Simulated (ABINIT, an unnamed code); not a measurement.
# Quasiparticle gap of Ca2H6Os (Fm-3m) in ABINIT, part 2 of 3

Wanted: ground state, empty states, screening and self-energy for Ca2H6Os (Fm-3m).

ABINIT 10.8.3.22 (patched build); PBEsol and many-body steps on it, plane waves. Known limits of the many-body steps: not at the basis limit; no spin polarisation; d states lean on the start; no spin-orbit coupling; coarse k mesh.

So far. Step 2 (Ground state): The gap is indirect, with the least direct gap 0.007 eV higher.

## 3. Bands along the symmetry lines

Level of this step: DFT, PBEsol, plane waves, norm-conserving pseudopotentials (ABINIT).

The cheap functional maps the bands first; the places of the edges decide which points the dearer methods must see.

Input file run.abi:

```
acell 3*1.0 Angstrom
rprim 
  0.000000000000 3.614821300000 3.614821300000
  3.614821300000 0.000000000000 3.614821300000
  3.614821300000 3.614821300000 0.000000000000
ntypat 3
znucl 20 1 76
natom 9
typat 1 1 2 2 2 2 2 2 3
xred 
  0.250000000000 0.250000000000 0.250000000000
  0.750000000000 0.750000000000 0.750000000000
  0.762819760000 0.237180240000 0.237180240000
  0.237180240000 0.762819760000 0.762819760000
  0.237180240000 0.762819760000 0.237180240000
  0.762819760000 0.237180240000 0.762819760000
  0.237180240000 0.237180240000 0.762819760000
  0.762819760000 0.762819760000 0.237180240000
  0.000000000000 0.000000000000 0.000000000000
pp_dirpath "pseudos"
pseudos "Ca.upf, H.upf, Os.upf"
ecut 33
iscf -2
irdden 1
kptopt 0
nkpt 26
kpt 
  0.00000000 0.00000000 0.00000000
  0.12500000 0.00000000 0.12500000
  0.25000000 0.00000000 0.25000000
  0.37500000 0.00000000 0.37500000
  0.50000000 0.00000000 0.50000000
  0.53125000 0.06250000 0.53125000
  0.56250000 0.12500000 0.56250000
  0.59375000 0.18750000 0.59375000
  0.62500000 0.25000000 0.62500000
  0.37500000 0.37500000 0.75000000
  0.28125000 0.28125000 0.56250000
  0.18750000 0.18750000 0.37500000
  0.09375000 0.09375000 0.18750000
  0.00000000 0.00000000 0.00000000
  0.12500000 0.12500000 0.12500000
  0.25000000 0.25000000 0.25000000
  0.37500000 0.37500000 0.37500000
  0.50000000 0.50000000 0.50000000
  0.50000000 0.43750000 0.56250000
  0.50000000 0.37500000 0.62500000
  0.50000000 0.31250000 0.68750000
  0.50000000 0.25000000 0.75000000
  0.50000000 0.18750000 0.68750000
  0.50000000 0.12500000 0.62500000
  0.50000000 0.06250000 0.56250000
  0.50000000 0.00000000 0.50000000
istwfk *1
nband 28
nbdbuf 2
tolwfr 1e-08
nstep 40
prtwf 0
prtvol 0
indata_prefix "in"
outdata_prefix "out"
tmpdata_prefix "tmp"
```

The run is started by

```sh
$ abinit run.abi > log
```

Numbers of over 12 decimals in the logs are rounded to 6 here.

The log of the run:

```text
.Version 10.8.3.22 of ABINIT. v10.8.2 released Aug 2026.

 Symmetries : space group Fm -3 m (#225); Bravais cF (face-center cubic)
[... echo of the input left out ...]
== DATASET  1 ==================================================================
-   mpi_nproc: 1, omp_nthreads: -1 (-1 if OMP is not activated)

--- !DatasetInfo
iteration_state: {dtset: 1, }
dimensions: {natom: 9, nkpt: 26, mband: 28, nsppol: 1, nspinor: 1, nspden: 1, mpw: 5817, }
cutoff_energies: {ecut:  33.0, pawecutdg:  -1.0, }
electrons: {nelect:   4.20000000E+01, charge:   0.00000000E+00, occopt:   1.00000000E+00, tsmear:   1.00000000E-02, }

 Real(R)+Recip(G) space primitive vectors, cartesian coordinates (Bohr,Bohr^-1):
 R(1)=  0.0000000  6.8310223  6.8310223  G(1)= -0.0731955  0.0731955  0.0731955
 R(2)=  6.8310223  0.0000000  6.8310223  G(2)=  0.0731955 -0.0731955  0.0731955
 R(3)=  6.8310223  6.8310223  0.0000000  G(3)=  0.0731955  0.0731955 -0.0731955
 Unit cell volume ucvol=  6.3751014E+02 bohr^3
 Angles (23,13,12)=  6.00000000E+01  6.00000000E+01  6.00000000E+01 degrees

 getcut: wavevector=  0.0000  0.0000  0.0000  ngfft=  50  50  50
         ecut(hartree)=     33.000   => boxcut(ratio)=   2.00226

--- Pseudopotential description ------------------------------------------------
- Ca Generated using ONCVPSP code by D. R. Hamann
- 20.00000  10.00000  180301                  znucl, zion, pspdat
12 -116133 2 -1 1746                          pspcod,pspxc,lmax,lloc,mmax
     nproj     2     2     2     0
  pspatm : epsatm=   12.46101000
         --- l  ekb(1:nproj) -->
             0   10.054847    0.973777
             1    2.998958    0.458102
             2   -3.447298   -1.091650
 pspatm: atomic psp has been read  and splines computed

- H Generated using ONCVPSP code by D. R. Hamann
-  1.00000   1.00000  180301                  znucl, zion, pspdat
12 -116133 1 -1 1180                          pspcod,pspxc,lmax,lloc,mmax
     nproj     2     1     0     0
  pspatm : epsatm=    0.35585368
         --- l  ekb(1:nproj) -->
[...]
1   -0.494138
 pspatm: atomic psp has been read  and splines computed

- Os Generated using ONCVPSP code by D. R. Hamann
- 76.00000  16.00000  180301                  znucl, zion, pspdat
12 -116133 3 -1 1328                          pspcod,pspxc,lmax,lloc,mmax
     nproj     2     2     2     2
  pspatm : epsatm=   26.11825285
         --- l  ekb(1:nproj) -->
[...]
pspatm: atomic psp has been read  and splines computed

--------------------------------------------------------------------------------

================================================================================
 prteigrs : about to open file out_EIG
 Non-SCF case, kpt    1 (  0.00000  0.00000  0.00000), residuals and eigenvalues=
  4.56E-09  2.60E-09  3.27E-09  7.25E-09  3.86E-09  7.01E-09  2.04E-09  4.11E-09
[...]
Non-SCF case, kpt   26 (  0.50000  0.00000  0.50000), residuals and eigenvalues=
[...]
-2.8707E-02 -3.7975E-03  3.7258E-02  5.2629E-02  1.0370E-01  1.0370E-01
  1.3996E-01  1.6965E-01  1.6965E-01  2.6536E-01  3.0027E-01  3.4337E-01
[...]
--- !ResultsGS
iteration_state: {dtset: 1, }
comment   : Summary of ground state results
lattice_vectors:
- [  0.0000000,   6.8310223,   6.8310223, ]
- [  6.8310223,   0.0000000,   6.8310223, ]
- [  6.8310223,   6.8310223,   0.0000000, ]
lattice_lengths: [   9.66052,    9.66052,    9.66052, ]
lattice_angles: [ 60.000,  60.000,  60.000, ] # degrees, (23, 13, 12)
lattice_volume:   6.3751014E+02
convergence: {deltae:  0.000E+00, res2:  0.000E+00, residm:  9.988E-09, diffor:  0.000E+00, }
etotal    :  -1.82108426E+02
entropy   :   0.00000000E+00
fermie    :   1.69893292E-01
cartesian_stress_tensor: null
pressure_GPa: null
xred      :
- [  2.5000E-01,   2.5000E-01,   2.5000E-01, Ca]
- [  7.5000E-01,   7.5000E-01,   7.5000E-01, Ca]
- [  7.6282E-01,   2.3718E-01,   2.3718E-01,  H]
- [  2.3718E-01,   7.6282E-01,   7.6282E-01,  H]
- [  2.3718E-01,   7.6282E-01,   2.3718E-01,  H]
- [  7.6282E-01,   2.3718E-01,   7.6282E-01,  H]
- [  2.3718E-01,   2.3718E-01,   7.6282E-01,  H]
- [  7.6282E-01,   7.6282E-01,   2.3718E-01,  H]
- [  0.0000E+00,   0.0000E+00,   0.0000E+00, Os]
cartesian_forces: null
force_length_stats: {min: null, max: null, mean: null, }

 Integrated electronic density in atomic spheres:
 ------------------------------------------------
 Atom  Sphere_radius  Integrated_density
[...]
================================================================================

 ----iterations are completed or convergence reached----

 Mean square residual over all n,k,spin=   58.897E-10; max=  99.880E-10
 reduced coordinates (array xred) for    9 atoms
[...]
0.762819760000      0.762819760000      0.237180240000
       0.000000000000      0.000000000000      0.000000000000

 cartesian coordinates (angstrom) at end:
[...]
length scales=  1.889726125908  1.889726125908  1.889726125908 bohr
              =  1.000000000000  1.000000000000  1.000000000000 angstroms
 prteigrs : about to open file out_EIG
 Eigenvalues (hartree) for nkpt=  26  k points:
 kpt#   1, nband= 28, wtk=  1.00000, kpt=  0.0000  0.0000  0.0000 (reduced coord)
[...]
kpt#   2, nband= 28, wtk=  1.00000, kpt=  0.1250  0.0000  0.1250 (reduced coord)
[...]
kpt#   3, nband= 28, wtk=  1.00000, kpt=  0.2500  0.0000  0.2500 (reduced coord)
[...]
kpt#  25, nband= 28, wtk=  1.00000, kpt=  0.5000  0.0625  0.5625 (reduced coord)
[...]
0.34266    0.35240    0.39608    0.39662
 kpt#  26, nband= 28, wtk=  1.00000, kpt=  0.5000  0.0000  0.5000 (reduced coord)
[...]
-0.57256   -0.56587   -0.56587   -0.56517   -0.02871   -0.00380    0.03726    0.05263
   0.10370    0.10370    0.13996    0.16965    0.16965    0.26536    0.30027    0.34337
   0.34403    0.34403    0.39895    0.39927

== END DATASET(S) ==============================================================
================================================================================

 -outvars: echo values of variables after computation  --------
            nband          28
             nkpt          26
          spgroup         225
 [... the other variables as echoed above ...]

 Calculation completed.
```

This step gave:

| Quantity | Value |
| --- | --- |
| gap | 2.596 eV |
| k of the valence top | 0.5, 0.25, 0.75 |
| k of the conduction bottom | 0.5, 0, 0.5 |
| least direct gap | 2.604 eV |

The gap is 2.596 eV, −0.002 eV from the run before at this level.

Electronic bands along the path, in eV, zero at the top of the highest filled band:

```
    point  band 18  band 19  band 20  band 21  band 22  band 23  band 24  band 25
        Γ    -2.09    -0.18    -0.18    -0.18     4.36     4.36     4.79     6.58
  halfway    -1.95    -0.48    -0.10    -0.10     3.64     3.98     5.39     5.40
        X    -1.80    -0.82    -0.01    -0.01     2.60     3.55     4.72     4.74
  halfway    -1.71    -0.67    -0.03    -0.01     2.71     3.63     4.46     4.67
        U    -1.51    -0.44    -0.07    -0.03     2.94     3.89     4.33     4.50
jump to K    -1.51    -0.44    -0.07    -0.03     2.94     3.89     4.33     4.50
  halfway    -1.50    -0.29    -0.17    -0.14     3.92     4.23     4.77     5.36
        Γ    -2.09    -0.18    -0.18    -0.18     4.36     4.36     4.79     6.58
  halfway    -1.72    -0.30    -0.16    -0.16     4.25     4.25     5.12     5.69
        L    -1.34    -0.38    -0.14    -0.14     4.04     4.31     4.31     4.75
  halfway    -1.42    -0.23    -0.19    -0.08     3.32     4.24     4.37     4.46
        W    -1.71    -0.22    -0.22     0.00     3.08     4.07     4.07     4.40
  halfway    -1.75    -0.55    -0.05     0.00     2.81     3.71     4.36     4.60
        X    -1.80    -0.82    -0.01    -0.01     2.60     3.55     4.72     4.74
```

## 4. Empty states on the mesh, 2×2×2 mesh, 190 bands

The sums over transitions need many empty states on a uniform mesh; this step solves for them.

Input file run.abi:

```
acell 3*1.0 Angstrom
rprim 
  0.000000000000 3.614821300000 3.614821300000
  3.614821300000 0.000000000000 3.614821300000
  3.614821300000 3.614821300000 0.000000000000
ntypat 3
znucl 20 1 76
natom 9
typat 1 1 2 2 2 2 2 2 3
xred 
  0.250000000000 0.250000000000 0.250000000000
  0.750000000000 0.750000000000 0.750000000000
  0.762819760000 0.237180240000 0.237180240000
  0.237180240000 0.762819760000 0.762819760000
  0.237180240000 0.762819760000 0.237180240000
  0.762819760000 0.237180240000 0.762819760000
  0.237180240000 0.237180240000 0.762819760000
  0.762819760000 0.762819760000 0.237180240000
  0.000000000000 0.000000000000 0.000000000000
pp_dirpath "pseudos"
pseudos "Ca.upf, H.upf, Os.upf"
ecut 33
ngkpt 2 2 2
nshiftk 1
shiftk 0 0 0
kptopt 1
chksymbreak 0
iscf -2
irdden 1
istwfk *1
nband 190
nbdbuf 16
tolwfr 1e-09
nstep 60
prtvol 0
indata_prefix "in"
outdata_prefix "out"
tmpdata_prefix "tmp"
```

The run is started by

```sh
$ abinit run.abi > log
```

The log of the run:

```text
.Version 10.8.3.22 of ABINIT. v10.8.2 released Aug 2026.

 Symmetries : space group Fm -3 m (#225); Bravais cF (face-center cubic)
[... echo of the input left out ...]
== DATASET  1 ==================================================================
-   mpi_nproc: 1, omp_nthreads: -1 (-1 if OMP is not activated)

--- !DatasetInfo
iteration_state: {dtset: 1, }
dimensions: {natom: 9, nkpt: 3, mband: 190, nsppol: 1, nspinor: 1, nspden: 1, mpw: 5817, }
cutoff_energies: {ecut:  33.0, pawecutdg:  -1.0, }
electrons: {nelect:   4.20000000E+01, charge:   0.00000000E+00, occopt:   1.00000000E+00, tsmear:   1.00000000E-02, }

 Real(R)+Recip(G) space primitive vectors, cartesian coordinates (Bohr,Bohr^-1):
 R(1)=  0.0000000  6.8310223  6.8310223  G(1)= -0.0731955  0.0731955  0.0731955
 R(2)=  6.8310223  0.0000000  6.8310223  G(2)=  0.0731955 -0.0731955  0.0731955
 R(3)=  6.8310223  6.8310223  0.0000000  G(3)=  0.0731955  0.0731955 -0.0731955
 Unit cell volume ucvol=  6.3751014E+02 bohr^3
 Angles (23,13,12)=  6.00000000E+01  6.00000000E+01  6.00000000E+01 degrees

 getcut: wavevector=  0.0000  0.0000  0.0000  ngfft=  50  50  50
         ecut(hartree)=     33.000   => boxcut(ratio)=   2.00226

--- Pseudopotential description ------------------------------------------------
- Ca Generated using ONCVPSP code by D. R. Hamann
- 20.00000  10.00000  180301                  znucl, zion, pspdat
12 -116133 2 -1 1746                          pspcod,pspxc,lmax,lloc,mmax
     nproj     2     2     2     0
  pspatm : epsatm=   12.46101000
         --- l  ekb(1:nproj) -->
             0   10.054847    0.973777
             1    2.998958    0.458102
             2   -3.447298   -1.091650
 pspatm: atomic psp has been read  and splines computed

- H Generated using ONCVPSP code by D. R. Hamann
-  1.00000   1.00000  180301                  znucl, zion, pspdat
12 -116133 1 -1 1180                          pspcod,pspxc,lmax,lloc,mmax
     nproj     2     1     0     0
  pspatm : epsatm=    0.35585368
         --- l  ekb(1:nproj) -->
[...]
1   -0.494138
 pspatm: atomic psp has been read  and splines computed

- Os Generated using ONCVPSP code by D. R. Hamann
- 76.00000  16.00000  180301                  znucl, zion, pspdat
12 -116133 3 -1 1328                          pspcod,pspxc,lmax,lloc,mmax
     nproj     2     2     2     2
  pspatm : epsatm=   26.11825285
         --- l  ekb(1:nproj) -->
[...]
pspatm: atomic psp has been read  and splines computed

--------------------------------------------------------------------------------

================================================================================
 prteigrs : about to open file out_EIG
 Non-SCF case, kpt    1 (  0.00000  0.00000  0.00000), residuals and eigenvalues=
  2.81E-10  8.07E-11  1.43E-10  1.13E-10  5.74E-10  4.53E-10  4.30E-10  5.91E-10
[...]
1.96E-10  3.99E-10  1.04E-10  3.87E-10  7.44E-10  6.87E-10  9.92E-10  4.36E-10
[...]
5.67E-05  2.80E-04  3.53E-05  1.68E-04  4.95E-04  1.72E-04
 -2.9098E+00 -1.4187E+00 -1.4187E+00 -1.4187E+00 -1.2638E+00 -1.2622E+00
 -5.7168E-01 -5.7168E-01 -5.7168E-01 -5.6639E-01 -5.6639E-01 -5.6639E-01
[...]
2.9065E+00  2.9065E+00  2.9065E+00  2.9416E+00  2.9418E+00  2.9423E+00
  2.9661E+00  2.9666E+00  2.9702E+00  2.9780E+00
 prteigrs : prtvol=0 or 1, do not print more k-points.

--- !ResultsGS
iteration_state: {dtset: 1, }
comment   : Summary of ground state results
lattice_vectors:
- [  0.0000000,   6.8310223,   6.8310223, ]
- [  6.8310223,   0.0000000,   6.8310223, ]
- [  6.8310223,   6.8310223,   0.0000000, ]
lattice_lengths: [   9.66052,    9.66052,    9.66052, ]
lattice_angles: [ 60.000,  60.000,  60.000, ] # degrees, (23, 13, 12)
lattice_volume:   6.3751014E+02
convergence: {deltae:  0.000E+00, res2:  0.000E+00, residm:  9.920E-10, diffor:  0.000E+00, }
etotal    :  -1.82108426E+02
entropy   :   0.00000000E+00
fermie    :   1.69893292E-01
cartesian_stress_tensor: null
pressure_GPa: null
xred      :
- [  2.5000E-01,   2.5000E-01,   2.5000E-01, Ca]
- [  7.5000E-01,   7.5000E-01,   7.5000E-01, Ca]
- [  7.6282E-01,   2.3718E-01,   2.3718E-01,  H]
- [  2.3718E-01,   7.6282E-01,   7.6282E-01,  H]
- [  2.3718E-01,   7.6282E-01,   2.3718E-01,  H]
- [  7.6282E-01,   2.3718E-01,   7.6282E-01,  H]
- [  2.3718E-01,   2.3718E-01,   7.6282E-01,  H]
- [  7.6282E-01,   7.6282E-01,   2.3718E-01,  H]
- [  0.0000E+00,   0.0000E+00,   0.0000E+00, Os]
cartesian_forces: null
force_length_stats: {min: null, max: null, mean: null, }

 Integrated electronic density in atomic spheres:
 ------------------------------------------------
 Atom  Sphere_radius  Integrated_density
[...]
================================================================================

 ----iterations are completed or convergence reached----

 Mean square residual over all n,k,spin=   40.036E-11; max=  99.198E-11
 reduced coordinates (array xred) for    9 atoms
[...]
0.762819760000      0.762819760000      0.237180240000
       0.000000000000      0.000000000000      0.000000000000

 cartesian coordinates (angstrom) at end:
    1      1.807411     1.807411     1.807411
    2      5.422232     5.422232     5.422232
[...]
8      3.614821     3.614821     5.514914
    9      0.000000     0.000000     0.000000
 length scales=  1.889726125908  1.889726125908  1.889726125908 bohr
              =  1.000000000000  1.000000000000  1.000000000000 angstroms
 prteigrs : about to open file out_EIG
 Eigenvalues (hartree) for nkpt=   3  k points:
 kpt#   1, nband=190, wtk=  0.12500, kpt=  0.0000  0.0000  0.0000 (reduced coord)
[...]
2.69139    2.69139    2.69139    2.72850    2.72850    2.72850    2.73674    2.73674
   2.73674    2.89049    2.89049    2.89050    2.90652    2.90653    2.90653    2.94158
   2.94176    2.94229    2.96615    2.96661    2.97020    2.97800
 prteigrs : prtvol=0 or 1, do not print more k-points.

== END DATASET(S) ==============================================================
================================================================================

 -outvars: echo values of variables after computation  --------
            nband         190
             nkpt           3
          spgroup         225
 [... the other variables as echoed above ...]

 Calculation completed.
```

This step gave:

```yaml
gap: 2.604 eV
k_of_the_valence_top: 0.5, 0.5, 0
k_of_the_conduction_bottom: 0.5, 0.5, 0
least_direct_gap: 2.604 eV
k_points_computed: 3
lowest_point_of_the_top_converged_band_above_the_valence_top: 69.6299 eV
```

On this mesh the gap is 2.604 eV.

## 5. Screening, 2×2×2 mesh, 174 bands, screening to 176.9 eV

The RPA dielectric matrix is built and inverted for each q.

This step: RPA screening on PBEsol, plane waves, norm-conserving pseudopotentials.

Edit run.abi of step 4 so:

```diff
@@ -27,10 +27,11 @@
 chksymbreak 0
-iscf -2
-irdden 1
 istwfk *1
-nband 190
-nbdbuf 16
-tolwfr 1e-09
-nstep 60
-prtvol 0
+occopt 1
+irdwfk 1
+optdriver 3
+nband 174
+ecuteps 6.5
+inclvkb 2
+awtr 1
+symchi 1
 indata_prefix "in"
```

The run is started by

```sh
$ abinit run.abi > log
```

The log of the run:

```text
.Version 10.8.3.22 of ABINIT. v10.8.2 released Aug 2026.

 Symmetries : space group Fm -3 m (#225); Bravais cF (face-center cubic)
[... echo of the input left out ...]
== DATASET  1 ==================================================================
-   mpi_nproc: 1, omp_nthreads: -1 (-1 if OMP is not activated)

--- !DatasetInfo
iteration_state: {dtset: 1, }
dimensions: {natom: 9, nkpt: 3, mband: 174, nsppol: 1, nspinor: 1, nspden: 1, mpw: 5817, }
cutoff_energies: {ecut:  33.0, pawecutdg:  -1.0, }
electrons: {nelect:   4.20000000E+01, charge:   0.00000000E+00, occopt:   1.00000000E+00, tsmear:   1.00000000E-02, }

 SCREENING: Calculation of the susceptibility and dielectric matrices

 Based on a program developped by R.W. Godby, V. Olevano, G. Onida, and L. Reining.
 Incorporated in ABINIT by V. Olevano, G.-M. Rignanese, and M. Torrent.
.Using double precision arithmetic ; gwpc =  8

[... cell and pseudopotentials left out ...]
--------------------------------------------------------------------------------

 ==== K-mesh for the wavefunctions ====
 Number of points in the irreducible wedge :     3
[... list of points left out ...]
 Together with 48 symmetry operations and time-reversal symmetry
 yields     8 points in the full Brillouin Zone.

 ==== Q-mesh for the screening function ====
 Number of points in the irreducible wedge :     3
[... list of points left out ...]
 Together with 48 symmetry operations and time-reversal symmetry
 yields     8 points in the full Brillouin Zone.

 setmesh: FFT mesh size selected  =    36x   36x   36
          total number of points  =        46656

 vcoul_init : cutoff-mode = AUXILIARY_FUNCTION
 q-points for optical limit:   1
     1)      0.000010    0.000020    0.000030

- screening: taking advantage of time-reversal symmetry
- Maximum band index for partially occupied states nbvw = 21
- Remaining bands to be divided among processors   nbcw = 153
- Number of bands treated by each node ~153

 Number of electrons calculated from density =   42.0000; Expected =   42.0000
 average of density, n =  0.065881
 r_s =    1.5360
 omega_plasma =   24.7592 [eV]

 calculating chi0 at frequencies [eV] :
  1    0.000000E+00    0.000000E+00
  2    0.000000E+00    2.475921E+01

--------------------------------------------------------------------------------
  q-point number  1        q = ( 0.000000, 0.000000, 0.000000) [r.l.u.]
--------------------------------------------------------------------------------
[... chi0 elements left out ...]
 For q-point:  0.000010 0.000020 0.000030
  dielectric constant =   4.7417
  dielectric constant without local fields =   5.7447

  Average fulfillment of the sum rule on Im[epsilon] for q-point    1 :     73.42  [%]
[... wings left out ...]
  q-point number  2        q = ( 0.500000, 0.000000, 0.000000) [r.l.u.]
--------------------------------------------------------------------------------
[... chi0 elements left out ...]
  Average fulfillment of the sum rule on Im[epsilon] for q-point    2 :     78.14  [%]

 [... 1 further q-points ...]
```

This step gave:

* ε∞ with local fields, on this mesh, along the program's q direction: 4.742
* the same without local fields: 5.745
* plasma frequency: 24.76 eV
* plane waves in the screening matrix: 531

Local fields lower ε∞ by 17 %. On a Γ-centred mesh this coarse the value itself is usually too large, while a short band sum pulls it down.

(Continued in part 3 of 3.)

[Paths, hosts, dates, memory and timing lines, banners, echoed tables and standing remarks are left out of the program output.]

[Logs are printed without paths, hosts, clocks, repeated set-up lines and the standing remarks that a program may print on its own settings, such as how far it seeks lower states.]

[Runs of the session that timed out or met a known fault of the program may be left out.]

[Hosts, paths, dates, database ids (printed as entryN), source tags and the programs' standing remarks are cut or masked in the printed files.]

[G0W0 gaps are taken among the corrected bands and points alone; a level outside them can change the order at an edge.]

[Where the unnamed code stands beside ABINIT at settings called matched, ABINIT's density can come from a denser mesh and the files from another edition; pairs whose starting gaps differed by over 0.03 eV were left out, so agreement reads better than it is.]
